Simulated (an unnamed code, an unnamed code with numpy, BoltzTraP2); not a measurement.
# Strain and the band edges of SrAlGeH

Wanted: volume and shear deformation potentials of SrAlGeH, with elastic constants from the same runs. The cell was relaxed beforehand at this level; its volume lies 7.6 % under that of the starting entry.

Calculated with the unnamed code; DFT LDA, scalar-relativistic, plane waves, PAW.

Most raw output is cut from this account.

### Step 1. Set-up

Symmetry: P3m1, No. 156, trigonal system. Conventional cell: a = 4.190 Å, b = 4.190 Å, c = 4.757 Å, α = 90.00°, β = 90.00°, γ = 120.00°. Sr has 3 H at 2.46 Å nearest. Nearest to Al lie 1 H at 1.75 Å and 3 Ge at 2.46 Å. Nearest to Ge lie 3 Al at 2.46 Å. Nearest to H lie 1 Al at 1.75 Å and 3 Sr at 2.46 Å. Farther neighbours are not listed.

### Step 2. Tighter thresholds

The runs that follow take small differences, which need a base closer to rest than an ordinary relaxation gives.

The input, input.yaml:

```yaml
crystal:
  lattice:
    - [4.1900835809, 0.0, 0.0]
    - [-2.0950417905, 3.628718825, 0.0]
    - [0.0, 0.0, 4.7566158815]
  atoms:
    - { symbol: Sr, position: [0.3333333333, 0.6666666667, 0.0065535984] }
    - { symbol: Al, position: [0.0, 0.0, 0.463637694] }
    - { symbol: Ge, position: [0.6666666667, 0.3333333333, 0.5626131719] }
    - { symbol: H, position: [0.0, 0.0, 0.0963935357] }
kpoints:
  mp_grid: { grid: [12, 12, 8] }
hamiltonian:
  xc: lda
scf:
  occupations: { method: fixed }
output:
  forces: true
  stress: true
  eigenvalues: true
relax:
  adjacent_minimum: "off"
  f_tol: 0.001
  max_steps: 60
  cell: { stress_tol: 0.01 }
```

On the command line:

```
$ dft run input.yaml --threads 2 --pin off --max-ram 5120MiB --backend cpu --events-out ev --progress --plain --runs-dir out
```

Wall time 25 s (2 threads of Intel Xeon Platinum 8488C (Sapphire Rapids), shared host); peak memory 0.55 GiB; 49 s of CPU time.

Little changed from the start: no atom moved by 0.005 Å and no cell edge by 0.1 %.

Numbers from this step:

```
free energy                         : -8190.8630 eV
pressure                            : 0.002186 GPa
energy per atom                     : -2047.7157 eV
volume per atom                     : 18.08 Å³
VBM k                               : 0, 0, -0.5
CBM k                               : 0, -0.5, 0.125
gap on the ground-state mesh        : 0.5410 eV
direct gap on the ground-state mesh : 1.383 eV
```

### Step 3. Effective masses

Central differences along 13 directions give the curvature at each extremum. Two step lengths are used, which the caption names.

The input, input.yaml:

```yaml
crystal:
  lattice:
    - [4.1897043712, 0.0, 0.0]
    - [-2.0948521856, 3.6283904198, 0.0]
    - [0.0, 0.0, 4.7566292737]
  atoms:
    - { symbol: Sr, position: [0.3333333333, 0.6666666667, 0.006552472] }
    - { symbol: Al, position: [0.0, 0.0, 0.4635925064] }
    - { symbol: Ge, position: [0.6666666667, 0.3333333333, 0.5627097303] }
    - { symbol: H, position: [0.0, 0.0, 0.0963432913] }
kpoints:
  mp_grid: { grid: [12, 12, 8] }
hamiltonian:
  xc: lda
scf:
  occupations: { method: gaussian, width: 0.01 }
  n_extra_bands: 10
output:
  eigenvalues: true
  eigenstates:
    kpoints:
      - [0.0, 0.449322799, 0.187042574]
      - [0.005334497, 0.44665555, 0.187042574]
      - [0.0, 0.453942609, 0.187042574]
      - [0.0, 0.449322799, 0.193098903]
      - [0.003772059, 0.450703468, 0.187042574]
      - [0.003772059, 0.44417007, 0.187042574]
      - [0.003772059, 0.447436769, 0.191325045]
      - [0.003772059, 0.447436769, 0.182760103]
      [... 204 more points cut here ...]
checkpoint:
  read: start.run
  write: ck
  compress: false
  write_wavefunctions: false
  write_every: 100000
```

Elapsed: 14 s, on 2 threads; peak memory 0.57 GiB; 28 s of CPU time.

Numbers from this step:

```yaml
gap: 0.4663 eV
least_direct_gap_at_the_extrema: 1.427 eV
```

Principal masses from central differences at 0.008 and 0.03 1/Å; none where several bands meet, where no mass tensor could be fitted or where the gap at the point is too small for a parabola. Band extrema:

| band | point | k1 | k2 | k3 | valleys in the zone | degeneracy | E - E_VBM (eV) | direct gap there (eV) | m1 (m_e) | m2 (m_e) | m3 (m_e) | DOS mass of one valley (m_e) | conductivity mass (m_e) | non-parabolicity (1/eV) |
| --- | --- | --- | --- | --- | --- | --- | --- | --- | --- | --- | --- | --- | --- | --- |
| conduction | (0,0.45,0.19) | 0 | 0.4493 | 0.187 | 6 | 1 | 0.4663 | 1.427 | 0.113 | 0.343 | 0.572 | 0.281 | 0.222 | 0.57 |
| conduction | K | 0.3333 | 0.3333 | 0 | 2 | 1 | 0.921 | 1.764 | 0.197 | 0.997 | 0.998 | 0.581 | 0.424 | - |
| conduction | Γ | 0 | 0 | 0 | 1 | 1 | 1.233 | 2.102 | 0.133 | 0.133 | 0.946 | 0.256 | 0.187 | - |
| valence | A | 0 | 0 | -0.5 | 1 | 1 | 0 | 1.536 | 0.328 | 0.479 | 0.483 | 0.423 | 0.416 | - |

The refined gap is 0.466 eV, 75 meV under the value on the ground-state mesh, which misses an extremum.

### Step 4. Strained cell: uniform, +0.5 %

Uniform scaling of the cell gives the volume potentials and the stiffness against it.

The cell differs from the one that the last finished run ended in (a 4.190 → 4.211 Å, b 4.190 → 4.211 Å, c 4.757 → 4.780 Å).

The input, input.yaml:

```yaml
crystal:
  lattice:
    - [4.210652893, 0.0, 0.0]
    - [-2.1053264465, 3.6465323719, 0.0]
    - [0.0, 0.0, 4.7804124201]
  atoms:
    - { symbol: Sr, position: [0.3333333333, 0.6666666667, 0.006552472] }
    - { symbol: Al, position: [0.0, 0.0, 0.4635925064] }
    - { symbol: Ge, position: [0.6666666667, 0.3333333333, 0.5627097303] }
    - { symbol: H, position: [0.0, 0.0, 0.0963432913] }
kpoints:
  mp_grid: { grid: [9, 9, 6] }
hamiltonian:
  xc: lda
scf:
  occupations: { method: gaussian, width: 0.01 }
  n_extra_bands: 7
output:
  forces: true
  stress: true
  eigenvalues: true
  eigenstates:
    kpoints:
      - [-0.449322799, 0.449322799, -0.187042574]
      - [0.0, -0.449322799, -0.187042574]
      - [-0.449322799, 0.0, 0.187042574]
      - [0.333333333, 0.333333333, 0.0]
      - [0.0, 0.0, 0.5]
  write_potential: true
  volumetric_format: npy
relax:
  adjacent_minimum: "off"
  f_tol: 0.002
  max_steps: 30
```

Elapsed: 16 s, on 2 threads; peak memory 0.5 GiB; 32 s of CPU time.

Relaxation path:

```csv
step,energy less that of the first step (eV),largest force component (eV/Å)
1,0.0000,0.0398
2,0.0000,0.0367
3,0.0013,0.1225
4,-0.0002,0.0014
5,-0.0002,0.0014
```

Relaxation step 3 was tried and not accepted.

The run keeps the 6 symmetry operations that it works with, so distortions that break them were not tested.

The relaxed structure:

```xyz
4
Lattice="4.2107 0.0000 0.0000 -2.1053 3.6465 0.0000 0.0000 0.0000 4.7804" Properties=species:S:1:pos:R:3 pbc="T T T"
Sr    0.0000    2.4310    0.0284
Al    0.0000    0.0000    2.2147
Ge    2.1053    1.2155    2.6885
H     0.0000    0.0000    0.4665
```

From the run's Fermi level; bands 1 to 14 are filled. Levels at the listed points:

```csv
k1,k2,k3,band 12 (eV),band 13 (eV),band 14 (eV),band 15 (eV),band 16 (eV),band 17 (eV)
-0.4493,0.4493,-0.187,-3.693,-1.999,-1.164,0.2274,2.069,3.151
0,-0.4493,-0.187,-3.693,-1.999,-1.164,0.2274,2.069,3.151
-0.4493,0,0.187,-3.693,-1.999,-1.164,0.2274,2.069,3.151
0.3333,0.3333,0,-4.141,-2.882,-1.045,0.7164,2.567,3.502
0,0,0.5,-0.6108,-0.6108,-0.2343,1.217,1.466,1.466
```

The pressure is -0.90 GPa.

From the first step to the last the energy fell by 0.000 eV, and the largest move was 0.006 Å (H4).

### Step 5. Strained cell: uniform, -0.5 %

The opposite sign, so that central differences cancel the even orders.

The cell differs from the one that the last finished run ended in (a 4.211 → 4.169 Å, b 4.211 → 4.169 Å, c 4.780 → 4.733 Å).

Edit input.yaml of step 4 so:

```diff
@@ -2,5 +2,5 @@
   lattice:
-    - [4.210652893, 0.0, 0.0]
-    - [-2.1053264465, 3.6465323719, 0.0]
-    - [0.0, 0.0, 4.7804124201]
+    - [4.1687558493, 0.0, 0.0]
+    - [-2.0843779247, 3.6102484677, 0.0]
+    - [0.0, 0.0, 4.7328461274]
   atoms:
```

It took 14 s on 2 threads; peak memory 0.49 GiB; 28 s of CPU time.

Step by step:

| step | energy less that of the first step (eV) | largest force component (eV/Å) |
| --- | --- | --- |
| 1 | 0.0000 | 0.0397 |
| 2 | 0.0000 | 0.0395 |
| 3 | -0.0001 | 0.0141 |
| 4 | -0.0001 | 0.0006 |

Relaxation step 2 was tried and not accepted.

The run keeps the 6 symmetry operations that it works with, so distortions that break them were not tested.

Final coordinates:

```
Sr Al Ge H
1.0
     4.16876    0.00000    0.00000
    -2.08438    3.61025    0.00000
     0.00000    0.00000    4.73285
Sr Al Ge H
1 1 1 1
Direct
  0.33333 0.66667 0.00720
  0.00000 0.00000 0.46401
  0.66667 0.33333 0.56281
  0.00000 0.00000 0.09518
```

From the run's Fermi level; bands 1 to 14 are filled. Levels at the listed points:

```
     k1       k2      k3  band 12 (eV)  band 13 (eV)  band 14 (eV)  band 15 (eV)  band 16 (eV)  band 17 (eV)
-0.4493   0.4493  -0.187        -3.758        -2.054        -1.232        0.2315         2.105         3.177
      0  -0.4493  -0.187        -3.758        -2.054        -1.232        0.2315         2.105         3.177
-0.4493        0   0.187        -3.758        -2.054        -1.232        0.2315         2.105         3.177
 0.3333   0.3333       0        -4.255        -2.919        -1.115        0.6505         2.583          3.52
      0        0     0.5       -0.6373       -0.6373       -0.2401         1.384         1.452         1.452
```

The pressure is 0.96 GPa.

First to last step the energy falls by 0.000 eV; the largest move, 0.006 Å, is that of H4.

### Step 6. Strained cell: along x, +0.5 %

A stretch along x gives the potentials and stresses for that axis.

The cell differs from the one that the last finished run ended in (a 4.169 → 4.211 Å, b 4.169 → 4.195 Å, c 4.733 → 4.757 Å).

Edit input.yaml of step 5 so:

```diff
@@ -2,5 +2,5 @@
   lattice:
-    - [4.1687558493, 0.0, 0.0]
-    - [-2.0843779247, 3.6102484677, 0.0]
-    - [0.0, 0.0, 4.7328461274]
+    - [4.210652893, 0.0, 0.0]
+    - [-2.1053264465, 3.6283904198, 0.0]
+    - [0.0, 0.0, 4.7566292737]
   atoms:
```

Run time: 36 s. Hardware: 2 threads; peak memory 0.59 GiB.

No atom moved by 0.005 Å in the relaxation.

From the run's Fermi level; bands 1 to 14 are filled. Levels at the listed points:

```
     k1       k2      k3  band 12 (eV)  band 13 (eV)  band 14 (eV)  band 15 (eV)  band 16 (eV)  band 17 (eV)
-0.4493   0.4493  -0.187          -3.7            -2        -1.174        0.2456         2.099         3.178
      0  -0.4493  -0.187        -3.696        -2.042         -1.17        0.2115         2.103         3.154
-0.4493        0   0.187          -3.7            -2        -1.174        0.2456         2.099         3.178
 0.3333   0.3333       0         -4.17        -2.873         -1.05        0.7055         2.592         3.504
      0        0     0.5       -0.6329       -0.6032       -0.2213         1.257         1.446         1.482
```

### Step 7. Strained cell: along x, -0.5 %

The cell differs from the one that the last finished run ended in (a 4.211 → 4.169 Å, b 4.195 → 4.184 Å, γ 120.1 → 119.9°).

Edit input.yaml of step 6 so:

```diff
@@ -2,4 +2,4 @@
   lattice:
-    - [4.210652893, 0.0, 0.0]
-    - [-2.1053264465, 3.6283904198, 0.0]
+    - [4.1687558493, 0.0, 0.0]
+    - [-2.0843779247, 3.6283904198, 0.0]
     - [0.0, 0.0, 4.7566292737]
```

Run time: 33 s. Hardware: 2 threads; peak memory 0.59 GiB; 66 s of CPU time.

No atom moved by 0.005 Å in the relaxation.

From the run's Fermi level; bands 1 to 14 are filled. Levels at the listed points:

```
     k1       k2      k3  band 12 (eV)  band 13 (eV)  band 14 (eV)  band 15 (eV)  band 16 (eV)  band 17 (eV)
-0.4493   0.4493  -0.187        -3.735        -2.037        -1.205        0.2291         2.091         3.165
      0  -0.4493  -0.187        -3.739        -1.994        -1.209        0.2627         2.087         3.191
-0.4493        0   0.187        -3.735        -2.037        -1.205        0.2291         2.091         3.165
 0.3333   0.3333       0        -4.208        -2.913        -1.094        0.6791         2.574         3.534
      0        0     0.5       -0.6291       -0.5977       -0.2372         1.338         1.473          1.49
```

### Step 8. Strained cell: along z, +0.5 %

A stretch along z gives the potentials and stresses for that axis.

The cell differs from the one that the last finished run ended in (a 4.169 → 4.190 Å, c 4.757 → 4.780 Å; other edges change by under 0.2 %).

Edit input.yaml of step 7 so:

```diff
@@ -2,5 +2,5 @@
   lattice:
-    - [4.1687558493, 0.0, 0.0]
-    - [-2.0843779247, 3.6283904198, 0.0]
-    - [0.0, 0.0, 4.7566292737]
+    - [4.1897043712, 0.0, 0.0]
+    - [-2.0948521856, 3.6283904198, 0.0]
+    - [0.0, 0.0, 4.7804124201]
   atoms:
```

The job ended after 22 s (2 threads; peak memory 0.49 GiB).

From the run's Fermi level; bands 1 to 14 are filled. Levels at the listed points:

| k1 | k2 | k3 | band 12 (eV) | band 13 (eV) | band 14 (eV) | band 15 (eV) | band 16 (eV) | band 17 (eV) |
| --- | --- | --- | --- | --- | --- | --- | --- | --- |
| -0.4493 | 0.4493 | -0.187 | -3.725 | -2.003 | -1.193 | 0.2386 | 2.063 | 3.16 |
| 0 | -0.4493 | -0.187 | -3.725 | -2.003 | -1.193 | 0.2386 | 2.063 | 3.16 |
| -0.4493 | 0 | 0.187 | -3.725 | -2.003 | -1.193 | 0.2386 | 2.063 | 3.16 |
| 0.3333 | 0.3333 | 0 | -4.173 | -2.917 | -1.084 | 0.6957 | 2.554 | 3.537 |
| 0 | 0 | 0.5 | -0.6009 | -0.6009 | -0.2447 | 1.308 | 1.486 | 1.486 |

### Step 9. Strained cell: along z, -0.5 %

The same strain reversed: the difference of the two runs gives the linear term.

The cell differs from the one that the last finished run ended in (c 4.780 → 4.733 Å).

Edit input.yaml of step 8 so:

```diff
@@ -4,3 +4,3 @@
     - [-2.0948521856, 3.6283904198, 0.0]
-    - [0.0, 0.0, 4.7804124201]
+    - [0.0, 0.0, 4.7328461274]
   atoms:
```

It took 21 s on 2 threads; peak memory 0.49 GiB.

From the run's Fermi level; bands 1 to 14 are filled. Levels at the listed points:

```
     k1       k2      k3  band 12 (eV)  band 13 (eV)  band 14 (eV)  band 15 (eV)  band 16 (eV)  band 17 (eV)
-0.4493   0.4493  -0.187        -3.726        -2.051        -1.203        0.2199          2.11         3.168
      0  -0.4493  -0.187        -3.726        -2.051        -1.203        0.2199          2.11         3.168
-0.4493        0   0.187        -3.726        -2.051        -1.203        0.2199          2.11         3.168
 0.3333   0.3333       0        -4.222        -2.885        -1.075        0.6721         2.595         3.484
      0        0     0.5       -0.6475       -0.6475       -0.2294          1.29         1.432         1.432
```

### Step 10. Deformation potentials

Levels of different cells share no zero. Differences between bands need none; single edges are taken against the potential at the nuclei and a deep semicore band.

This step: DFT LDA, scalar-relativistic, plane waves, PAW (unnamed code with numpy post-processing).

This step gave:

- modulus for uniform scaling (Voigt): 62.2 GPa
- conduction volume potential: 2.079 eV, from the deepest semicore band
- valence volume potential: 2.41 eV, from the deepest semicore band
- longitudinal constants: 154.9, 154.9, 63.6 GPa, along x, y and z of the run's Cartesian frame, ions relaxed
- effective acoustic potentials: 4.01, 2.29 eV, electrons and holes, as the scattering model takes them: the volume part, with a shear part where a uniaxial potential or b and d were obtained; below cubic symmetry the r.m.s. over the strain directions that were run, each counted once
- bulk modulus: 50.6 GPa
- volume deformation potential of the gap: -0.331 eV, dE_gap/dlnV
- pressure coefficient of the gap: -29.2 meV/GPa

Central differences at +-0.005; hydro per unit volume strain; mean over a degenerate set; potential at the nuclei: smooth potential under a Gaussian of 0.2 Å, mean over atoms; neither reference gives absolute potentials. Deformation, by row:

| strain | band | point | kx (Å⁻¹) | ky (Å⁻¹) | kz (Å⁻¹) | dE/d(strain), from the electrostatic potential at the nuclei (eV) | the same from the deepest semicore band (eV) | lowest branch less the mean (eV) | highest branch less the mean (eV) |
| --- | --- | --- | --- | --- | --- | --- | --- | --- | --- |
| hydro | conduction | (0,0.45,0.19) | -0.674 | 0.389 | -0.247 | 0.162 | 2.079 | - | - |
| hydro | conduction | K | -1 | 0 | 0 | 2.498 | 4.415 | - | - |
| hydro | valence | A | 0 | 0 | -0.66 | 0.493 | 2.41 | - | - |
| xx | conduction | (0,0.45,0.19) | -0.674 | 0.389 | -0.247 | 1.827 | 3.063 | - | - |
| xx | conduction | (0,0.45,0.19) | 0 | -0.778 | -0.247 | -4.945 | -3.708 | - | - |
| xx | conduction | K | -1 | 0 | 0 | 2.812 | 4.049 | - | - |
| xx | valence | A | 0 | 0 | -0.66 | 1.766 | 3.003 | - | - |
| zz | conduction | (0,0.45,0.19) | -0.674 | 0.389 | -0.247 | 1.365 | 4.625 | - | - |
| zz | conduction | K | -1 | 0 | 0 | 1.858 | 5.118 | - | - |
| zz | valence | A | 0 | 0 | -0.66 | -2.03 | 1.23 | - | - |

One per cent more volume, by uniform scaling, moves the gap of 0.47 eV by -3 meV.

### Step 11. Results

| Quantity | Value |
| --- | --- |
| modulus for uniform scaling (Voigt) | 62.2 GPa |
| conduction volume potential | 2.079 eV, from the deepest semicore band |
| valence volume potential | 2.41 eV, from the deepest semicore band |
| longitudinal constants | 154.9, 154.9, 63.6 GPa, along x, y and z of the run's Cartesian frame, ions relaxed |
| effective acoustic potentials | 4.01, 2.29 eV, electrons and holes, as the scattering model takes them: the volume part, with a shear part where a uniaxial potential or b and d were obtained; below cubic symmetry the r.m.s. over the strain directions that were run, each counted once |
| bulk modulus | 50.6 GPa |
| volume deformation potential of the gap | -0.331 eV, dE_gap/dlnV |
| pressure coefficient of the gap | -29.2 meV/GPa |

**Reading.** The gap changes by -0.33 eV per unit of uniform volume strain, and by -29 meV per GPa of hydrostatic pressure. Uniform shrinking of the cell opens the gap. Pressure strains the axes unevenly, the soft one most, so the pressure coefficient follows from the strain along each axis and is not the volume potential over the bulk modulus. Differences between bands need no reference. Shifts of a single edge depend on the reference, and neither one used here is absolute. Spin–orbit coupling is left out, which can shift and split bands of the heavier elements. Below cubic symmetry pressure strains the axes unequally, so the pressure coefficient is built from the potentials along the axes and differs from −a/B.

[Launcher and loader lines and one remark on files are left out of these logs.]

[Logs are printed without paths, hosts, clocks, repeated set-up lines and the standing remarks that a program may print on its own settings, such as how far it seeks lower states.]

[Hosts, paths, dates, database ids (printed as entryN), source tags and the programs' standing remarks are cut or masked in the printed files.]
